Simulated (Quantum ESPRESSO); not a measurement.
# CrCuO2: a ladder in the functional, part 2 of 2

Aim: see how far moments and order energies of CrCuO2 move with the functional, and what each rung costs.

Quantum ESPRESSO 7.5; LDA with U = 3.5 eV on Cr d and U = 6 eV on Cu d (ortho-atomic projectors); plane waves with GBRV 1.5 LDA potentials, no spin-orbit coupling (settings of the first rung).

So far, largest spin moment in the atom's sphere (μB): 2.50 in steps 2, 3, 4, 5 and 6.

## Step 7: Rung 3, start ferri +-

Level of this step: PBE with U = 3.5 eV on Cr d and U = 6 eV on Cu d (ortho-atomic projectors); plane waves with GBRV 1.5 PBE potentials, no spin-orbit coupling (Quantum ESPRESSO).

File pw.in:

```
&CONTROL
  calculation = 'scf'
  prefix = 'pwscf'
  outdir = './tmp'
  pseudo_dir = './pseudo'
  disk_io = 'nowf'
/
&SYSTEM
  ibrav = 0
  nat = 4
  ntyp = 3
  ecutwfc = 40
  ecutrho = 280
  nbnd = 32
  occupations = 'smearing'
  smearing = 'fd'
  degauss = 0.00734986
  nspin = 2
  starting_magnetization(1) = 0.2143
  starting_magnetization(2) = -0.0526
  starting_magnetization(3) = 0
/
&ELECTRONS
  conv_thr = 8d-09
  electron_maxstep = 150
  mixing_beta = 0.3
/
ATOMIC_SPECIES
Cr     51.9961 cr_pbe_v1.5.uspp.F.UPF
Cu     63.5460 cu_pbe_v1.2.uspp.F.UPF
O      15.9990 o_pbe_v1.2.uspp.F.UPF
CELL_PARAMETERS bohr
   2.8094558295    1.6220400794   10.7714389104
  -2.8094558295    1.6220400794   10.7714389104
   0.0000000000   -3.2440801588   10.7714389104
ATOMIC_POSITIONS crystal
Cr      0.5000000000    0.5000000000    0.5000000000
Cu      0.0000000000    0.0000000000    0.0000000000
O       0.1079200000    0.1079200000    0.1079200000
O       0.8920800000    0.8920800000    0.8920800000
K_POINTS automatic
8 8 8 0 0 0
HUBBARD {ortho-atomic}
U Cr-3d 3.5000
U Cu-3d 6.0000
```

On the command line:

```bash
OMP_NUM_THREADS=1 mpirun -n 2 pw.x -nk 2 -in pw.in > pw.out
```

What it wrote:

```text
     [... lines left out ...]
Program PWSCF v.7.5 starts
     [... lines left out ...]
     number of atoms/cell      =            4
     [... lines left out ...]
     number of electrons       =        45.00
     number of Kohn-Sham states=           32
     kinetic-energy cutoff     =      40.0000  Ry
     charge density cutoff     =     280.0000  Ry
     scf convergence threshold =      8.0E-09
     [... lines left out ...]
     12 Sym. Ops., with inversion, found
     [... lines left out ...]
     number of k points=    65  Fermi-Dirac smearing, width (Ry)=  0.0073
     [... lines left out ...]
     iteration # 15     ecut=    40.00 Ry     beta= 0.30
     [... lines left out ...]
     Magnetic moment per site  (integrated on atomic sphere of radius R)
     atom   1 (R=0.138)  charge= 10.9170  magn=  2.5025
     atom   2 (R=0.128)  charge= 16.2911  magn= -0.0009
     atom   3 (R=0.128)  charge=  5.1699  magn= -0.0297
     atom   4 (R=0.128)  charge=  5.1699  magn= -0.0297
     [... lines left out ...]
     Tr[ns(  1)] (up, down, total) =   3.58554  0.55346  4.13900
     [... lines left out ...]
     Tr[ns(  2)] (up, down, total) =   4.75690  4.76205  9.51895
     [... lines left out ...]
     the Fermi energy is    11.9223 ev
!    total energy              =    -643.76832888 Ry
     estimated scf accuracy    <          7.5E-09 Ry
     smearing contrib. (-TS)   =      -0.00000034 Ry
     [... lines left out ...]
     total magnetization       =     3.00 Bohr mag/cell
     absolute magnetization    =     3.18 Bohr mag/cell
     convergence has been achieved in  15 iterations
```

Wall time 3.1 min (2 MPI ranks of Arm Neoverse V1, shared host); peak memory 0.36 GiB; 6.2 min of CPU time.

Numbers from this step:

* magnetization: 3 μB
* final state: ferromagnetic
* largest moment: 2.503 μB

The typed signs were not kept.

## Step 8: Rung 4, start ferro ++

Changes to pw.in since step 7:

```diff
@@ -13,3 +13,4 @@
   ecutrho = 280
-  nbnd = 32
+  nbnd = 33
+  input_dft = 'wc'
   occupations = 'smearing'
@@ -19,3 +20,3 @@
   starting_magnetization(1) = 0.2143
-  starting_magnetization(2) = -0.0526
+  starting_magnetization(2) = 0.0526
   starting_magnetization(3) = 0
```

What it wrote:

```text
     [... lines left out ...]
Program PWSCF v.7.5 starts
     [... lines left out ...]
     number of atoms/cell      =            4
     [... lines left out ...]
     number of electrons       =        45.00
     number of Kohn-Sham states=           33
     kinetic-energy cutoff     =      40.0000  Ry
     charge density cutoff     =     280.0000  Ry
     scf convergence threshold =      8.0E-09
     [... lines left out ...]
     12 Sym. Ops., with inversion, found
     [... lines left out ...]
     number of k points=    65  Fermi-Dirac smearing, width (Ry)=  0.0073
     [... lines left out ...]
     iteration # 16     ecut=    40.00 Ry     beta= 0.30
     [... lines left out ...]
     Magnetic moment per site  (integrated on atomic sphere of radius R)
     atom   1 (R=0.138)  charge= 10.9096  magn=  2.4951
     atom   2 (R=0.128)  charge= 16.2791  magn= -0.0006
     atom   3 (R=0.128)  charge=  5.1463  magn= -0.0300
     atom   4 (R=0.128)  charge=  5.1463  magn= -0.0300
     [... lines left out ...]
     Tr[ns(  1)] (up, down, total) =   3.58824  0.55701  4.14525
     [... lines left out ...]
     Tr[ns(  2)] (up, down, total) =   4.75258  4.75757  9.51014
     [... lines left out ...]
     the Fermi energy is    11.7319 ev
!    total energy              =    -643.39205188 Ry
     estimated scf accuracy    <          5.0E-10 Ry
     smearing contrib. (-TS)   =      -0.00000042 Ry
     [... lines left out ...]
     total magnetization       =     3.00 Bohr mag/cell
     absolute magnetization    =     3.18 Bohr mag/cell
     convergence has been achieved in  16 iterations
```

Elapsed: 3.4 min, on 2 MPI ranks; peak memory 0.36 GiB; 6.8 min of CPU time.

Numbers from this step:

```
magnetization  : 3 μB
final state    : ferromagnetic
largest moment : 2.495 μB
```

The typed signs were not kept.

## Step 9: Rung 4, start ferri +-

Changes to pw.in since step 8:

```diff
@@ -13,3 +13,3 @@
   ecutrho = 280
-  nbnd = 33
+  nbnd = 32
   input_dft = 'wc'
@@ -20,3 +20,3 @@
   starting_magnetization(1) = 0.2143
-  starting_magnetization(2) = 0.0526
+  starting_magnetization(2) = -0.0526
   starting_magnetization(3) = 0
```

What it wrote:

```text
     [... lines left out ...]
Program PWSCF v.7.5 starts
     [... lines left out ...]
     number of atoms/cell      =            4
     [... lines left out ...]
     number of electrons       =        45.00
     number of Kohn-Sham states=           32
     kinetic-energy cutoff     =      40.0000  Ry
     charge density cutoff     =     280.0000  Ry
     scf convergence threshold =      8.0E-09
     [... lines left out ...]
     12 Sym. Ops., with inversion, found
     [... lines left out ...]
     number of k points=    65  Fermi-Dirac smearing, width (Ry)=  0.0073
     [... lines left out ...]
     iteration # 16     ecut=    40.00 Ry     beta= 0.30
     [... lines left out ...]
     Magnetic moment per site  (integrated on atomic sphere of radius R)
     atom   1 (R=0.138)  charge= 10.9096  magn=  2.4951
     atom   2 (R=0.128)  charge= 16.2791  magn= -0.0006
     atom   3 (R=0.128)  charge=  5.1463  magn= -0.0300
     atom   4 (R=0.128)  charge=  5.1463  magn= -0.0300
     [... lines left out ...]
     Tr[ns(  1)] (up, down, total) =   3.58826  0.55700  4.14525
     [... lines left out ...]
     Tr[ns(  2)] (up, down, total) =   4.75258  4.75757  9.51014
     [... lines left out ...]
     the Fermi energy is    11.7319 ev
!    total energy              =    -643.39205188 Ry
     estimated scf accuracy    <          3.0E-10 Ry
     smearing contrib. (-TS)   =      -0.00000042 Ry
     [... lines left out ...]
     total magnetization       =     3.00 Bohr mag/cell
     absolute magnetization    =     3.18 Bohr mag/cell
     convergence has been achieved in  16 iterations
```

Elapsed: 3.3 min, on 2 MPI ranks; peak memory 0.36 GiB; 6.5 min of CPU time.

Read from the output:

```
magnetization  : 3 μB
final state    : ferromagnetic
largest moment : 2.495 μB
```

The typed signs were not kept.

## Step 10: Rung 5, start ferro ++

Changes to pw.in since step 9:

```diff
@@ -13,4 +13,4 @@
   ecutrho = 280
-  nbnd = 32
-  input_dft = 'wc'
+  nbnd = 33
+  input_dft = 'revpbe'
   occupations = 'smearing'
@@ -20,3 +20,3 @@
   starting_magnetization(1) = 0.2143
-  starting_magnetization(2) = -0.0526
+  starting_magnetization(2) = 0.0526
   starting_magnetization(3) = 0
```

What it wrote:

```text
     [... lines left out ...]
Program PWSCF v.7.5 starts
     [... lines left out ...]
     number of atoms/cell      =            4
     [... lines left out ...]
     number of electrons       =        45.00
     number of Kohn-Sham states=           33
     kinetic-energy cutoff     =      40.0000  Ry
     charge density cutoff     =     280.0000  Ry
     scf convergence threshold =      8.0E-09
     [... lines left out ...]
     12 Sym. Ops., with inversion, found
     [... lines left out ...]
     number of k points=    65  Fermi-Dirac smearing, width (Ry)=  0.0073
     [... lines left out ...]
     iteration # 15     ecut=    40.00 Ry     beta= 0.30
     [... lines left out ...]
     Magnetic moment per site  (integrated on atomic sphere of radius R)
     atom   1 (R=0.138)  charge= 10.9203  magn=  2.5094
     atom   2 (R=0.128)  charge= 16.2984  magn= -0.0021
     atom   3 (R=0.128)  charge=  5.1819  magn= -0.0338
     atom   4 (R=0.128)  charge=  5.1819  magn= -0.0338
     [... lines left out ...]
     Tr[ns(  1)] (up, down, total) =   3.58667  0.54835  4.13502
     [... lines left out ...]
     Tr[ns(  2)] (up, down, total) =   4.75899  4.76502  9.52401
     [... lines left out ...]
     the Fermi energy is    12.0305 ev
!    total energy              =    -643.90114397 Ry
     estimated scf accuracy    <          2.9E-09 Ry
     smearing contrib. (-TS)   =      -0.00000033 Ry
     [... lines left out ...]
     total magnetization       =     3.00 Bohr mag/cell
     absolute magnetization    =     3.19 Bohr mag/cell
     convergence has been achieved in  15 iterations
```

Run time: 3.2 min. Hardware: 2 MPI ranks; peak memory 0.37 GiB; 6.4 min of CPU time.

Read from the output:

| Quantity | Value |
| --- | --- |
| magnetization | 3 μB |
| final state | ferromagnetic |
| largest moment | 2.509 μB |

The typed signs were not kept.

## Step 11: Rung 5, start ferri +-

Changes to pw.in since step 10:

```diff
@@ -13,3 +13,3 @@
   ecutrho = 280
-  nbnd = 33
+  nbnd = 32
   input_dft = 'revpbe'
@@ -20,3 +20,3 @@
   starting_magnetization(1) = 0.2143
-  starting_magnetization(2) = 0.0526
+  starting_magnetization(2) = -0.0526
   starting_magnetization(3) = 0
```

What it wrote:

```text
     [... lines left out ...]
Program PWSCF v.7.5 starts
     [... lines left out ...]
     number of atoms/cell      =            4
     [... lines left out ...]
     number of electrons       =        45.00
     number of Kohn-Sham states=           32
     kinetic-energy cutoff     =      40.0000  Ry
     charge density cutoff     =     280.0000  Ry
     scf convergence threshold =      8.0E-09
     [... lines left out ...]
     12 Sym. Ops., with inversion, found
     [... lines left out ...]
     number of k points=    65  Fermi-Dirac smearing, width (Ry)=  0.0073
     [... lines left out ...]
     iteration # 15     ecut=    40.00 Ry     beta= 0.30
     [... lines left out ...]
     Magnetic moment per site  (integrated on atomic sphere of radius R)
     atom   1 (R=0.138)  charge= 10.9203  magn=  2.5095
     atom   2 (R=0.128)  charge= 16.2983  magn= -0.0021
     atom   3 (R=0.128)  charge=  5.1819  magn= -0.0339
     atom   4 (R=0.128)  charge=  5.1819  magn= -0.0339
     [... lines left out ...]
     Tr[ns(  1)] (up, down, total) =   3.58670  0.54832  4.13502
     [... lines left out ...]
     Tr[ns(  2)] (up, down, total) =   4.75897  4.76501  9.52398
     [... lines left out ...]
     the Fermi energy is    12.0306 ev
!    total energy              =    -643.90114397 Ry
     estimated scf accuracy    <          1.3E-09 Ry
     smearing contrib. (-TS)   =      -0.00000033 Ry
     [... lines left out ...]
     total magnetization       =     3.00 Bohr mag/cell
     absolute magnetization    =     3.19 Bohr mag/cell
     convergence has been achieved in  15 iterations
```

Elapsed: 3.1 min, on 2 MPI ranks; peak memory 0.36 GiB.

This step gave:

* magnetization: 3 μB
* final state: ferromagnetic
* largest moment: 2.509 μB

The typed signs were not kept.

## Step 12: Rung 6, start ferro ++

Changes to pw.in since step 11:

```diff
@@ -13,4 +13,4 @@
   ecutrho = 280
-  nbnd = 32
-  input_dft = 'revpbe'
+  nbnd = 33
+  input_dft = 'rpbe'
   occupations = 'smearing'
@@ -20,3 +20,3 @@
   starting_magnetization(1) = 0.2143
-  starting_magnetization(2) = -0.0526
+  starting_magnetization(2) = 0.0526
   starting_magnetization(3) = 0
```

What it wrote:

```text
     [... lines left out ...]
Program PWSCF v.7.5 starts
     [... lines left out ...]
     number of atoms/cell      =            4
     [... lines left out ...]
     number of electrons       =        45.00
     number of Kohn-Sham states=           33
     kinetic-energy cutoff     =      40.0000  Ry
     charge density cutoff     =     280.0000  Ry
     scf convergence threshold =      8.0E-09
     [... lines left out ...]
     12 Sym. Ops., with inversion, found
     [... lines left out ...]
     number of k points=    65  Fermi-Dirac smearing, width (Ry)=  0.0073
     [... lines left out ...]
     iteration # 15     ecut=    40.00 Ry     beta= 0.30
     [... lines left out ...]
     Magnetic moment per site  (integrated on atomic sphere of radius R)
     atom   1 (R=0.138)  charge= 10.9216  magn=  2.5117
     atom   2 (R=0.128)  charge= 16.3011  magn= -0.0025
     atom   3 (R=0.128)  charge=  5.1864  magn= -0.0349
     atom   4 (R=0.128)  charge=  5.1864  magn= -0.0349
     [... lines left out ...]
     Tr[ns(  1)] (up, down, total) =   3.58679  0.54685  4.13364
     [... lines left out ...]
     Tr[ns(  2)] (up, down, total) =   4.75980  4.76608  9.52589
     [... lines left out ...]
     the Fermi energy is    12.0707 ev
!    total energy              =    -643.95387386 Ry
     estimated scf accuracy    <          5.6E-09 Ry
     smearing contrib. (-TS)   =      -0.00000032 Ry
     [... lines left out ...]
     total magnetization       =     3.00 Bohr mag/cell
     absolute magnetization    =     3.20 Bohr mag/cell
     convergence has been achieved in  15 iterations
```

Elapsed: 3.2 min, on 2 MPI ranks; peak memory 0.36 GiB.

This step gave:

```yaml
magnetization: 3 μB
final_state: ferromagnetic
largest_moment: 2.512 μB
```

The typed signs were not kept.

## Step 13: Rung 6, start ferri +-

Changes to pw.in since step 12:

```diff
@@ -13,3 +13,3 @@
   ecutrho = 280
-  nbnd = 33
+  nbnd = 32
   input_dft = 'rpbe'
@@ -20,3 +20,3 @@
   starting_magnetization(1) = 0.2143
-  starting_magnetization(2) = 0.0526
+  starting_magnetization(2) = -0.0526
   starting_magnetization(3) = 0
```

What it wrote:

```text
     [... lines left out ...]
Program PWSCF v.7.5 starts
     [... lines left out ...]
     number of atoms/cell      =            4
     [... lines left out ...]
     number of electrons       =        45.00
     number of Kohn-Sham states=           32
     kinetic-energy cutoff     =      40.0000  Ry
     charge density cutoff     =     280.0000  Ry
     scf convergence threshold =      8.0E-09
     [... lines left out ...]
     12 Sym. Ops., with inversion, found
     [... lines left out ...]
     number of k points=    65  Fermi-Dirac smearing, width (Ry)=  0.0073
     [... lines left out ...]
     iteration # 15     ecut=    40.00 Ry     beta= 0.30
     [... lines left out ...]
     Magnetic moment per site  (integrated on atomic sphere of radius R)
     atom   1 (R=0.138)  charge= 10.9216  magn=  2.5117
     atom   2 (R=0.128)  charge= 16.3010  magn= -0.0025
     atom   3 (R=0.128)  charge=  5.1864  magn= -0.0349
     atom   4 (R=0.128)  charge=  5.1864  magn= -0.0349
     [... lines left out ...]
     Tr[ns(  1)] (up, down, total) =   3.58682  0.54682  4.13364
     [... lines left out ...]
     Tr[ns(  2)] (up, down, total) =   4.75978  4.76607  9.52585
     [... lines left out ...]
     the Fermi energy is    12.0708 ev
!    total energy              =    -643.95387386 Ry
     estimated scf accuracy    <          1.5E-09 Ry
     smearing contrib. (-TS)   =      -0.00000032 Ry
     [... lines left out ...]
     total magnetization       =     3.00 Bohr mag/cell
     absolute magnetization    =     3.20 Bohr mag/cell
     convergence has been achieved in  15 iterations
```

Wall time 3.1 min (2 MPI ranks); peak memory 0.36 GiB; 6.2 min of CPU time.

This step gave:

* magnetization: 3 μB
* final state: ferromagnetic
* largest moment: 2.512 μB

The typed signs were not kept.

## Step 14: Side by side

Ladder, by row:

```tsv
rung	functional	potentials	state from the first start	state from the second start	second less first (meV a seeded atom)	moment, first (μB)	moment, second (μB)	CPU time (s)
1	LDA	GBRV 1.5 LDA	ferromagnetic	ferromagnetic	0	2.496	2.496	742.6
2	PBEsol	GBRV 1.5 PBEsol	ferromagnetic	ferromagnetic	0	2.503	2.503	779.2
3	PBE	GBRV 1.5 PBE	ferromagnetic	ferromagnetic	0	2.502	2.503	753
4	WC	GBRV 1.5 PBE	ferromagnetic	ferromagnetic	0	2.495	2.495	800.4
5	revPBE	GBRV 1.5 PBE	ferromagnetic	ferromagnetic	0	2.509	2.509	751.2
6	RPBE	GBRV 1.5 PBE	ferromagnetic	ferromagnetic	0	2.512	2.512	754.5
```

## Step 15: Results

```yaml
range_of_the_largest_moment_first_start: 2.50 to 2.51 μB; second start 2.50 to 2.51 μB
range_of_cpu_time: 12 min to 13 min
```

The two starts end within 0.5 meV of each other at every rung, so their difference tests nothing. The largest moment of the first start stays within 0.03 μB over the ladder. Rungs 4, 5 and 6 use pseudopotentials made with another functional. Energies are free energies at an electronic temperature of 1160 K, which lowers moments and differences where the moments are itinerant.

[Logs and program files are shortened in this print: banners, set-up blocks, solver, clock and traceback lines can be left out without a mark of their own.]

[Logs are printed without paths, hosts, clocks, repeated set-up lines and the standing remarks that a program may print on its own settings, such as how far it seeks lower states.]

[Hosts, paths, dates, database ids (printed as entryN), source tags and the programs' standing remarks are cut or masked in the printed files.]

[Where a cell is said to come from a database of computed structures, the database is the Materials Project.]
